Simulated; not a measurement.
# Pulling apart: 4,4'-bipyridine, between Au (111) faces with adatoms, part 2 of 6

When does the contact break, and what does it conduct before?

The experiment to be reproduced. Break junctions of 4,4'-bipyridine on gold show two conductance states, at 1.6 × 10⁻⁴ and 6 × 10⁻⁴ G0 (Quek et al., Nat. Nanotechnol. (2009), arXiv:0901.1139).

DFT PBE, plane waves, PAW; relaxation of a junction, electrodes held but for their tips (the session's first sound run).

So far. Step 2 (Relaxing the junction, displacement -1.2 Å): The largest force component on a free atom ends at 0.025 eV/Å, under the limit of 0.05. 

### Step 3. The open system, displacement -1.2 Å

This step: DFT PBE, plane waves, PAW; transmission of a junction between electrodes.

The cell is now read as a scatterer between two semi-infinite leads, named by two sites one period apart. The scattering states in its self-consistent potential are matched to the leads' states at each energy. A mesh across the current samples the surface zone of the faces.

File input.yaml:

```yaml
crystal:
  lattice:
    - [8.8246926292, 0.0, 0.0]
    - [4.4123463146, 7.6424079975, 0.0]
    - [0.0, 0.0, 24.412271734]
  atoms:
    - { symbol: Au, position: [0.833333333, 0.833333333, 0.0] }
    - { symbol: Au, position: [0.833333333, 0.166666667, 0.0] }
    - { symbol: Au, position: [0.833333333, 0.5, 0.0] }
    - { symbol: Au, position: [0.166666667, 0.833333333, 0.0] }
    - { symbol: Au, position: [0.166666667, 0.166666667, 0.0] }
    - { symbol: Au, position: [0.166666667, 0.5, 0.0] }
    - { symbol: Au, position: [0.5, 0.833333333, 0.0] }
    - { symbol: Au, position: [0.5, 0.166666667, 0.0] }
    - { symbol: Au, position: [0.5, 0.5, 0.0] }
    - { symbol: Au, position: [0.944444444, 0.944444444, 0.098384008] }
    - { symbol: Au, position: [0.944444444, 0.277777778, 0.098384008] }
    - { symbol: Au, position: [0.944444444, 0.611111111, 0.098384008] }
    - { symbol: Au, position: [0.277777778, 0.944444444, 0.098384008] }
    - { symbol: Au, position: [0.277777778, 0.277777778, 0.098384008] }
    - { symbol: Au, position: [0.277777778, 0.611111111, 0.098384008] }
    - { symbol: Au, position: [0.611111111, 0.944444444, 0.098384008] }
    - { symbol: Au, position: [0.611111111, 0.277777778, 0.098384008] }
    - { symbol: Au, position: [0.611111111, 0.611111111, 0.098384008] }
    - { symbol: Au, position: [0.055555556, 0.055555556, 0.196768014] }
    - { symbol: Au, position: [0.055555556, 0.388888889, 0.196768014] }
    - { symbol: Au, position: [0.055555556, 0.722222222, 0.196768014] }
    - { symbol: Au, position: [0.388888889, 0.055555556, 0.196768014] }
    - { symbol: Au, position: [0.388888889, 0.388888889, 0.196768014] }
    - { symbol: Au, position: [0.388888889, 0.722222222, 0.196768014] }
    - { symbol: Au, position: [0.722222222, 0.055555556, 0.196768014] }
    - { symbol: Au, position: [0.722222222, 0.388888889, 0.196768014] }
    - { symbol: Au, position: [0.722222222, 0.722222222, 0.196768014] }
    - { symbol: Au, position: [0.4894476214, 0.4959367489, 0.2836968673] }
    - { symbol: "N", position: [0.4943933814, 0.6132885469, 0.3591673382] }
    - { symbol: C, position: [0.34044999, 0.7298557257, 0.3823818175] }
    - { symbol: C, position: [0.3262791776, 0.7701867312, 0.4374406471] }
    - { symbol: C, position: [0.4759963169, 0.6890258385, 0.4710009144] }
    - { symbol: C, position: [0.6375175819, 0.5823176195, 0.4449332332] }
    - { symbol: C, position: [0.6413739911, 0.5465013934, 0.389733388] }
    - { symbol: C, position: [0.4651217272, 0.6942946928, 0.5305378853] }
    - { symbol: C, position: [0.6083060494, 0.6622789436, 0.563918943] }
    - { symbol: C, position: [0.605020254, 0.6289536472, 0.619016032] }
    - { symbol: "N", position: [0.4676892298, 0.6261934668, 0.6424954416] }
    - { symbol: C, position: [0.3227735653, 0.6736592191, 0.6121800601] }
    - { symbol: C, position: [0.3162735053, 0.7094728783, 0.556893024] }
    - { symbol: H, position: [0.2270620542, 0.7867655537, 0.3552743469] }
    - { symbol: H, position: [0.1985269281, 0.8623546116, 0.4543235499] }
    - { symbol: H, position: [0.7587248203, 0.5174653949, 0.4683258695] }
    - { symbol: H, position: [0.7630922425, 0.4588505459, 0.3686233784] }
    - { symbol: H, position: [0.7234194938, 0.6598974205, 0.546795073] }
    - { symbol: H, position: [0.714626487, 0.5999117624, 0.6460430751] }
    - { symbol: H, position: [0.2131077194, 0.6761033093, 0.6335157545] }
    - { symbol: H, position: [0.1998476501, 0.7371742924, 0.5336807306] }
    - { symbol: Au, position: [0.5094305149, 0.4835787667, 0.716527536] }
    - { symbol: Au, position: [0.277777778, 0.277777778, 0.803231986] }
    - { symbol: Au, position: [0.277777778, 0.611111111, 0.803231986] }
    - { symbol: Au, position: [0.277777778, 0.944444444, 0.803231986] }
    - { symbol: Au, position: [0.611111111, 0.277777778, 0.803231986] }
    - { symbol: Au, position: [0.611111111, 0.611111111, 0.803231986] }
    - { symbol: Au, position: [0.611111111, 0.944444444, 0.803231986] }
    - { symbol: Au, position: [0.944444444, 0.277777778, 0.803231986] }
    - { symbol: Au, position: [0.944444444, 0.611111111, 0.803231986] }
    - { symbol: Au, position: [0.944444444, 0.944444444, 0.803231986] }
    - { symbol: Au, position: [0.388888889, 0.388888889, 0.901615992] }
    - { symbol: Au, position: [0.388888889, 0.722222222, 0.901615992] }
    - { symbol: Au, position: [0.388888889, 0.055555556, 0.901615992] }
    - { symbol: Au, position: [0.722222222, 0.388888889, 0.901615992] }
    - { symbol: Au, position: [0.722222222, 0.722222222, 0.901615992] }
    - { symbol: Au, position: [0.722222222, 0.055555556, 0.901615992] }
    - { symbol: Au, position: [0.055555556, 0.388888889, 0.901615992] }
    - { symbol: Au, position: [0.055555556, 0.722222222, 0.901615992] }
    - { symbol: Au, position: [0.055555556, 0.055555556, 0.901615992] }
kpoints:
  mp_grid: { grid: [4, 4, 1] }
scf:
  occupations: { method: fermi_dirac, width: 0.1 }
hamiltonian:
  xc: pbe
output:
  transmission:
    leads: [[58, 8]]
    e_range: [-0.42, 0.42]
    de: 0.035
    kmesh: [4, 4]
  write_potential: true
  write_density: true
  volumetric_format: npy
```

On the command line:

```bash
> dft run input.yaml --threads 16 --pin off --max-ram 61440MiB --backend cuda --events-out ev --progress --plain --runs-dir out --max-vram 78GiB
```

Numbers of over 12 decimals in the logs are rounded to 6 here.

Log:

```text
[...]
Crystal: 67 atoms, lattice volume = 1646.410 Å³
Basis set: ecut = 420 eV, 32151 PW (Γ)
Bands: 571, of which v1, the nominal top of the filled ones, is band 476 counted from 1 (475 counted from 0)
Symmetry: 1 space group operations
[...]
k-points: 10 of 16 (time reversal used)
[...]
SCF iter   1: F=—  HF=-621416.407475 eV  |F-HF|=—  |Δ(HF+E_count)|=         —  Δρ=4.03e-3  dr2=2.57e0  ethr=1.77e-3  ⟨swp⟩=6.0  Hψ=21053  notcnv=0  defer=365
[...]
SCF iter   6: F=—  HF=-621415.903293 eV  |F-HF|=—  |Δ(HF+E_count)|=   5.70e-3  Δρ=2.54e-4  dr2=3.91e-3  ethr=3.30e-6  ⟨swp⟩=2.0  Hψ=7266  notcnv=0  defer=617
[...]
SCF iter  10: F=—  HF=-621415.911038 eV  |F-HF|=—  |Δ(HF+E_count)|=   4.19e-7  Δρ=6.96e-6  dr2=4.82e-6  ethr=1.29e-9  ⟨swp⟩=1.0  Hψ=5058  notcnv=0  defer=613
[...]
SCF iter  12: F=-621415.911038 eV  HF=-621415.911038 eV  |F-HF|=1.19e-8  |Δ(HF+E_count)|=   2.56e-9  Δρ=6.60e-7  dr2=1.68e-8  ethr=1.05e-11  ⟨swp⟩=13.1  Hψ=21861  notcnv=0
SCF 1 converged in 12 iterations: F = -621415.911038 eV  dr2 = 1.68e-8
[...]
transmission: 32 of 320 steps passed
transmission: 64 of 320 steps passed
[...]
transmission: 290 of 320 steps passed
[...]
SCF converged after 12 iterations
[...]
--- Transmission ---
  basis      : 595 plane waves across, 32 finite elements along
  points     : 10, standing for a mesh of 4 x 4
  on the GPU : 10 of these points
  filling    : by the input's occupations and mesh, since the crystals that have channels conduct as metals do. If one of these is a semiconductor, that mesh has misplaced its level
  energies   : 25 from -0.420000 to 0.420000 eV about the Fermi level, 0.035000 eV apart; the leads are filled to 0.000000 eV, and channels, transmission and decay are at 0.000000 eV
  crystal 0  : Au9, at the sites [58, 8], period 2.4018 Å, over 12.01 Å; its Hamiltonian steps by up to 51.1 meV: too much for a lead, lay more layers or, if its atoms are ordered, name the step of that order
    offset         : up to 0.0000 Å between an atom of the period and one for which it stands
    filled         : 48.6 meV under the level at which it is neutral
    channels       : 7.687500e0 a spin
    conductance    : 8.7861e14 S/m² at 300 K; may be off by some 0.0 % by where its bands' edges are placed, 11.7 % from the k-mesh, 0.1 % from the distance to neutral
  junction   : crystal 0 to crystal 0, 0.50 to 22.51 Å
    transmission   : 2.890827e-2 a spin
    conductance    : 4.2493e12 S/m² at 300 K (2.4079e12 on every other point, 4.2304e12 on every other energy)
    error estimate : 0.4 % from the energy spacing and 12.2 % from band edges of the leads and from resonances (wavevectors taken as independent; lower de), 85.1 % from the k-mesh, 212.4 % from the steps of its leads' Hamiltonians or their offsets (lay more layers), 94.5 % from the distance to neutral
    resistance     : 2.3420e-1 Ω µm² beyond half of each lead's own
```

The job ended after 2.8 min (1 × NVIDIA GB200 with 16 threads of Arm Neoverse V2, shared host; peak memory 9.9 GiB).

Reading the cycles: dr2 is the Hartree energy of the density residual (eV), the measure of convergence; HF is the Harris–Foulkes estimate of the energy, which meets the free energy F at convergence.

This step gave:

```
energy at zero smearing                                      : -621415.6213 eV
transmission at the energy nearest the Fermi level, one spin : 0.02891
step of the lead's Hamiltonian                               : 51.1 meV
conductance of the junction                                  : 0.03699 G₀
conductance of the bulk lead, a 3×3 cell, mean over the mesh : 7.648 G₀
channels of the bulk lead, one spin, mean over the mesh      : 7.688
```

Table of transmission, one spin by energy, zero at the Fermi level:

| energy (eV) | transmission, one spin |
| --- | --- |
| -0.420 | 0.00423 |
| -0.385 | 0.00371 |
| -0.350 | 0.00343 |
| -0.315 | 0.00384 |
| -0.245 | 0.00491 |
| -0.210 | 0.00591 |
| -0.175 | 0.00636 |
| -0.140 | 0.00932 |
| -0.105 | 0.0117 |
| -0.070 | 0.0160 |
| -0.035 | 0.0213 |
| 0.000 | 0.0289 |
| 0.035 | 0.0432 |
| 0.070 | 0.0693 |
| 0.105 | 0.120 |
| 0.140 | 0.242 |
| 0.175 | 0.539 |
| 0.210 | 0.930 |
| 0.245 | 0.661 |
| 0.315 | 0.417 |
| 0.350 | 0.0915 |
| 0.385 | 0.0362 |
| 0.420 | 0.0245 |

The open channels of the lead, one spin by energy, zero at the Fermi level:

| energy (eV) | open channels of the lead, one spin |
| --- | --- |
| -0.420 | 5.81 |
| -0.385 | 6.56 |
| -0.350 | 6.56 |
| -0.315 | 6.44 |
| -0.280 | 6.5 |
| -0.245 | 7.69 |
| -0.210 | 7.69 |
| -0.175 | 7.44 |
| -0.140 | 7.69 |
| -0.105 | 7.69 |
| -0.070 | 7.69 |
| -0.035 | 7.69 |
| 0.000 | 7.69 |
| 0.035 | 7.44 |
| 0.070 | 7.69 |
| 0.105 | 7.69 |
| 0.140 | 7.69 |
| 0.175 | 7.69 |
| 0.210 | 7.69 |
| 0.245 | 7.69 |
| 0.280 | 7.31 |
| 0.315 | 7.31 |
| 0.350 | 7.06 |
| 0.385 | 7.31 |
| 0.420 | 7.31 |

Table of planar mean of the electrostatic potential energy, less the Fermi level by z:

z (Å), planar mean of the electrostatic potential energy, less the Fermi level (eV) and a bar from the least value:
```
      0.0      -16.2 
      0.5      -10.5 #########
      1.0       -0.1 #########################
      1.5       -1.3 #######################
      2.0      -12.5 ######
      2.5      -15.9 
      3.0       -8.3 ############
      3.5        0.7 ##########################
      4.0       -3.2 ####################
      4.5      -13.8 ####
      5.0      -15.1 ##
      5.5       -5.5 ################
      6.0        2.3 ############################
      6.5        2.6 #############################
      7.0        2.3 ############################
      7.5        2.9 #############################
      8.0        3.4 ##############################
      8.5        2.2 ############################
      9.0        0.7 ##########################
      9.5        0.7 ##########################
     10.0        2.1 ############################
     10.5        1.1 ##########################
     11.0        0.2 #########################
     11.5        0.9 ##########################
     12.0        2.2 ############################
     12.5        2.1 ############################
     13.0        0.8 ##########################
     13.5        0.2 #########################
     14.0        1.3 ###########################
     14.5        2.1 ############################
     15.0        0.6 ##########################
     15.5        0.8 ##########################
     16.0        2.4 ############################
     16.5        3.5 ##############################
     17.0        2.7 #############################
     17.5        2.3 ############################
     18.0        2.7 #############################
     18.5        1.8 ###########################
     19.0       -7.5 #############
     19.5      -15.7 #
     20.0      -12.5 ######
     20.5       -1.4 ######################
     21.0        0.1 #########################
     21.5      -10.1 #########
     22.0      -16.1 
     22.5      -10.5 #########
     23.0       -0.5 ########################
     23.5       -1.3 #######################
     24.0      -12.0 ######
```

By hand: the program gives 4.2493 × 10^12 S/m² over the cell's cross-section of 67.44 Å² = 6.744 × 10^-19 m², so one cell conducts 2.866 × 10^-6 S. Divided by G0 = 2e²/h = 7.748 × 10^-5 S this is 0.0370 G0, a resistance of 349 kΩ.

The conductance is 0.0370 G₀; the transmission at the nearest energy alone would give 0.0289 G₀, so T(E) varies within the thermal window. The lead's Hamiltonian steps by 51.1 meV, which the program calls too much for a lead. The largest term of the program's error estimate is 212 %, from the steps of its leads' Hamiltonians or their offsets.

### Step 4. Relaxing the junction, displacement -0.6 Å

This step: DFT PBE, plane waves, PAW; relaxation of a junction, electrodes held but for their tips.

The electrodes are moved to a displacement of -0.6 Å, starting from the last relaxed geometry, with the added length put in thirds behind each tip atom and into one gap between the tips; the free atoms then relax.

The cell differs from the one that the last finished run ended in (c 24.412 → 25.012 Å).

File input.yaml:

```yaml
crystal:
  lattice:
    - [8.8246926292, 0.0, 0.0]
    - [4.4123463146, 7.6424079975, 0.0]
    - [0.0, 0.0, 25.012271734]
  atoms:
    - { symbol: Au, position: [0.833333333, 0.833333333, 0.0] }
    - { symbol: Au, position: [0.833333333, 0.166666667, 0.0] }
    - { symbol: Au, position: [0.833333333, 0.5, 0.0] }
    - { symbol: Au, position: [0.166666667, 0.833333333, 0.0] }
    - { symbol: Au, position: [0.166666667, 0.166666667, 0.0] }
    - { symbol: Au, position: [0.166666667, 0.5, 0.0] }
    - { symbol: Au, position: [0.5, 0.833333333, 0.0] }
    - { symbol: Au, position: [0.5, 0.166666667, 0.0] }
    - { symbol: Au, position: [0.5, 0.5, 0.0] }
    - { symbol: Au, position: [0.944444444, 0.944444444, 0.09602395] }
    - { symbol: Au, position: [0.944444444, 0.277777778, 0.09602395] }
    - { symbol: Au, position: [0.944444444, 0.611111111, 0.09602395] }
    - { symbol: Au, position: [0.277777778, 0.944444444, 0.09602395] }
    - { symbol: Au, position: [0.277777778, 0.277777778, 0.09602395] }
    - { symbol: Au, position: [0.277777778, 0.611111111, 0.09602395] }
    - { symbol: Au, position: [0.611111111, 0.944444444, 0.09602395] }
    - { symbol: Au, position: [0.611111111, 0.277777778, 0.09602395] }
    - { symbol: Au, position: [0.611111111, 0.611111111, 0.09602395] }
    - { symbol: Au, position: [0.055555556, 0.055555556, 0.192047899] }
    - { symbol: Au, position: [0.055555556, 0.388888889, 0.192047899] }
    - { symbol: Au, position: [0.055555556, 0.722222222, 0.192047899] }
    - { symbol: Au, position: [0.388888889, 0.055555556, 0.192047899] }
    - { symbol: Au, position: [0.388888889, 0.388888889, 0.192047899] }
    - { symbol: Au, position: [0.388888889, 0.722222222, 0.192047899] }
    - { symbol: Au, position: [0.722222222, 0.055555556, 0.192047899] }
    - { symbol: Au, position: [0.722222222, 0.388888889, 0.192047899] }
    - { symbol: Au, position: [0.722222222, 0.722222222, 0.192047899] }
    - { symbol: Au, position: [0.489447621, 0.495936749, 0.284887558] }
    - { symbol: "N", position: [0.494393381, 0.613288547, 0.358547626] }
    - { symbol: C, position: [0.34044999, 0.729855726, 0.381205231] }
    - { symbol: C, position: [0.326279178, 0.770186731, 0.434943297] }
    - { symbol: C, position: [0.475996317, 0.689025838, 0.467698513] }
    - { symbol: C, position: [0.637517582, 0.582317619, 0.44225615] }
    - { symbol: C, position: [0.641373991, 0.546501393, 0.388380451] }
    - { symbol: C, position: [0.465121727, 0.694294693, 0.525807298] }
    - { symbol: C, position: [0.608306049, 0.662278944, 0.558387604] }
    - { symbol: C, position: [0.605020254, 0.628953647, 0.612163011] }
    - { symbol: "N", position: [0.46768923, 0.626193467, 0.635079191] }
    - { symbol: C, position: [0.322773565, 0.673659219, 0.605491022] }
    - { symbol: C, position: [0.316273505, 0.709472878, 0.551530224] }
    - { symbol: H, position: [0.227062054, 0.786765554, 0.354748021] }
    - { symbol: H, position: [0.198526928, 0.862354612, 0.451421209] }
    - { symbol: H, position: [0.75872482, 0.517465395, 0.465087638] }
    - { symbol: H, position: [0.763092243, 0.458850546, 0.367776833] }
    - { symbol: H, position: [0.723419494, 0.65989742, 0.541674505] }
    - { symbol: H, position: [0.714626487, 0.599911762, 0.646537798] }
    - { symbol: H, position: [0.213107719, 0.676103309, 0.626314911] }
    - { symbol: H, position: [0.19984765, 0.737174292, 0.528874752] }
    - { symbol: Au, position: [0.509430515, 0.483578767, 0.715331462] }
    - { symbol: Au, position: [0.277777778, 0.277777778, 0.807952101] }
    - { symbol: Au, position: [0.277777778, 0.611111111, 0.807952101] }
    - { symbol: Au, position: [0.277777778, 0.944444444, 0.807952101] }
    - { symbol: Au, position: [0.611111111, 0.277777778, 0.807952101] }
    - { symbol: Au, position: [0.611111111, 0.611111111, 0.807952101] }
    - { symbol: Au, position: [0.611111111, 0.944444444, 0.807952101] }
    - { symbol: Au, position: [0.944444444, 0.277777778, 0.807952101] }
    - { symbol: Au, position: [0.944444444, 0.611111111, 0.807952101] }
    - { symbol: Au, position: [0.944444444, 0.944444444, 0.807952101] }
    - { symbol: Au, position: [0.388888889, 0.388888889, 0.90397605] }
    - { symbol: Au, position: [0.388888889, 0.722222222, 0.90397605] }
    - { symbol: Au, position: [0.388888889, 0.055555556, 0.90397605] }
    - { symbol: Au, position: [0.722222222, 0.388888889, 0.90397605] }
    - { symbol: Au, position: [0.722222222, 0.722222222, 0.90397605] }
    - { symbol: Au, position: [0.722222222, 0.055555556, 0.90397605] }
    - { symbol: Au, position: [0.055555556, 0.388888889, 0.90397605] }
    - { symbol: Au, position: [0.055555556, 0.722222222, 0.90397605] }
    - { symbol: Au, position: [0.055555556, 0.055555556, 0.90397605] }
kpoints:
  mp_grid: { grid: [2, 2, 1] }
scf:
  occupations: { method: fermi_dirac, width: 0.1 }
hamiltonian:
  xc: pbe
relax:
  constraints:
    - { sites: [0, 1, 2, 3, 4, 5, 6, 7, 8, 9, 10, 11, 12, 13, 14, 15, 16, 17, 18, 19, 20, 21, 22, 23, 24, 25, 26, 49, 50, 51, 52, 53, 54, 55, 56, 57, 58, 59, 60, 61, 62, 63, 64, 65, 66] }
  f_tol: 0.05
  max_steps: 45
```

Log:

```text
[...]
Crystal: 67 atoms, lattice volume = 1686.875 Å³
Basis set: ecut = 420 eV, 33017 PW (Γ), exchange–correlation on 120×120×360 points (8 copies of the dense FFT grid, shifted against one another)
Bands: 571, of which v1, the nominal top of the filled ones, is band 476 counted from 1 (475 counted from 0)
Symmetry: 1 space group operations
[...]
k-points: 4
[...]
- { symbol: H, position: [0.773125, 0.418313, 0.463987] }
    - { symbol: H, position: [0.767082, 0.398363, 0.365297] }
    - { symbol: H, position: [0.752118, 0.540648, 0.541464] }
    - { symbol: H, position: [0.741160, 0.516955, 0.639945] }
    - { symbol: H, position: [0.229091, 0.618561, 0.635353] }
    - { symbol: H, position: [0.217490, 0.644060, 0.536613] }
[...]
- { symbol: Au, position: [0.722222222, 0.055556, 0.903976] }
    - { symbol: Au, position: [0.055556, 0.388889, 0.903976] }
    - { symbol: Au, position: [0.055556, 0.722222222, 0.903976] }
    - { symbol: Au, position: [0.055555556, 0.055556, 0.903976] }
[key lines of the parts left out:]
SCF converged after 3 iterations
```

Run time: 13 s. Hardware: 1 × NVIDIA GB200 with 16 threads; peak memory 1.7 GiB; 40 s of CPU time.

The steps of the relaxation:

| step | energy less that of the first step (eV) | largest force component (eV/Å) |
| --- | --- | --- |
| 1 | 0.0000 | 2.7488 |
| 2 | -0.4459 | 1.0566 |
| 3 | -0.5572 | 0.3267 |
| 4 | -0.6132 | 0.2516 |
| 5 | -0.6450 | 0.1390 |
| 6 | -0.6611 | 0.0781 |
| 7 | -0.6652 | 0.0565 |
| 8 | -0.6652 | 0.1150 |
| 9 | -0.6661 | 0.0208 |
| 10 | -0.6661 | 0.0207 |

The atoms that moved most (Å):

| atom | dx | dy | dz | length |
| --- | --- | --- | --- | --- |
| H45 | -0.273 | -0.911 | -0.005 | 0.951 |
| H42 | -0.355 | -0.792 | 0.187 | 0.888 |
| C36 | -0.244 | -0.810 | 0.044 | 0.848 |
| C35 | -0.273 | -0.797 | 0.088 | 0.847 |
| C32 | -0.319 | -0.775 | 0.086 | 0.843 |
| H43 | -0.310 | -0.758 | -0.028 | 0.819 |
| C31 | -0.329 | -0.728 | 0.133 | 0.810 |
| H48 | -0.255 | -0.712 | 0.194 | 0.780 |

By hand: the energy changes by -0.2437 eV over 0.60 Å, a mean force of -0.406 eV/Å × 1.602 = -0.65 nN, on the relaxations' thin mesh.

The largest force component on a free atom ends at 0.021 eV/Å, under the limit of 0.05. 

(Part 2 of 6 ends here.)

[Logs are printed without paths, hosts, clocks, repeated set-up lines and the standing remarks that a program may print on its own settings, such as how far it seeks lower states.]

[Hosts, paths, dates, database ids (printed as entryN), source tags and the programs' standing remarks are cut or masked in the printed files.]
